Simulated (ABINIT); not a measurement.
An input for ABINIT 10.8.3 (CaH2O2 (C2)):

```
acell 3*1.0 Angstrom
rprim 
  3.158491000000 -1.795717000000 -0.000000000000
  3.158491000000 1.795717000000 -0.000000000000
  -0.632559000000 -0.000000000000 4.971124000000
ntypat 3
znucl 20 1 8
natom 5
typat 1 2 2 3 3
xred 
  0.945035000000 0.054965000000 0.000000000000
  0.146910000000 0.430865000000 0.583473000000
  0.569135000000 0.853090000000 0.416527000000
  0.254064000000 0.361237000000 0.769702000000
  0.638763000000 0.745936000000 0.230298000000
pp_dirpath "pseudos"
pseudos "Ca.upf, H.upf, O.upf"
ecut 36
ngkpt 4 4 2
nshiftk 1
shiftk 0 0 0
kptopt 1
chksymbreak 0
istwfk *1
occopt 1
irdwfk 1
optdriver 3
nband 49
ecuteps 3.9
inclvkb 2
awtr 1
symchi 1
irdqps 1
gwcalctyp 10
nqptdm 13
qptdm 
  0.2500000000 0.0000000000 0.0000000000
  0.5000000000 0.0000000000 0.0000000000
  0.2500000000 0.2500000000 0.0000000000
  0.5000000000 0.2500000000 0.0000000000
  -0.2500000000 0.2500000000 0.0000000000
  0.5000000000 0.5000000000 0.0000000000
  0.0000000000 0.0000000000 0.5000000000
  0.2500000000 0.0000000000 0.5000000000
  0.5000000000 0.0000000000 0.5000000000
  0.2500000000 0.2500000000 0.5000000000
  0.5000000000 0.2500000000 0.5000000000
  -0.2500000000 0.2500000000 0.5000000000
  0.5000000000 0.5000000000 0.5000000000
indata_prefix "in"
outdata_prefix "out"
tmpdata_prefix "tmp"
```

```sh
OMP_NUM_THREADS=1 mpirun -n 4 abinit run.abi > log; mrgscr < mrgscr.stdin
```

**Question.** How long will it take on 4 MPI ranks of Arm Neoverse V1, shared host, and how much memory?

It took 15 s; on shared hardware allow 7.6 s to 30 s. Peak host memory was 0.72 GiB.

[Paths, hosts, dates, memory and timing lines, banners, echoed tables and standing remarks are left out of the program output.]

[Logs are printed without paths, hosts, clocks, repeated set-up lines and the standing remarks that a program may print on its own settings, such as how far it seeks lower states.]

[Runs of the session that timed out or met a known fault of the program may be left out.]

[Hosts, paths, dates, database ids (printed as entryN), source tags and the programs' standing remarks are cut or masked in the printed files.]

[G0W0 gaps are taken among the corrected bands and points alone; a level outside them can change the order at an edge.]

[Where the unnamed code stands beside ABINIT at settings called matched, ABINIT's density can come from a denser mesh and the files from another edition; pairs whose starting gaps differed by over 0.03 eV were left out, so agreement reads better than it is.]
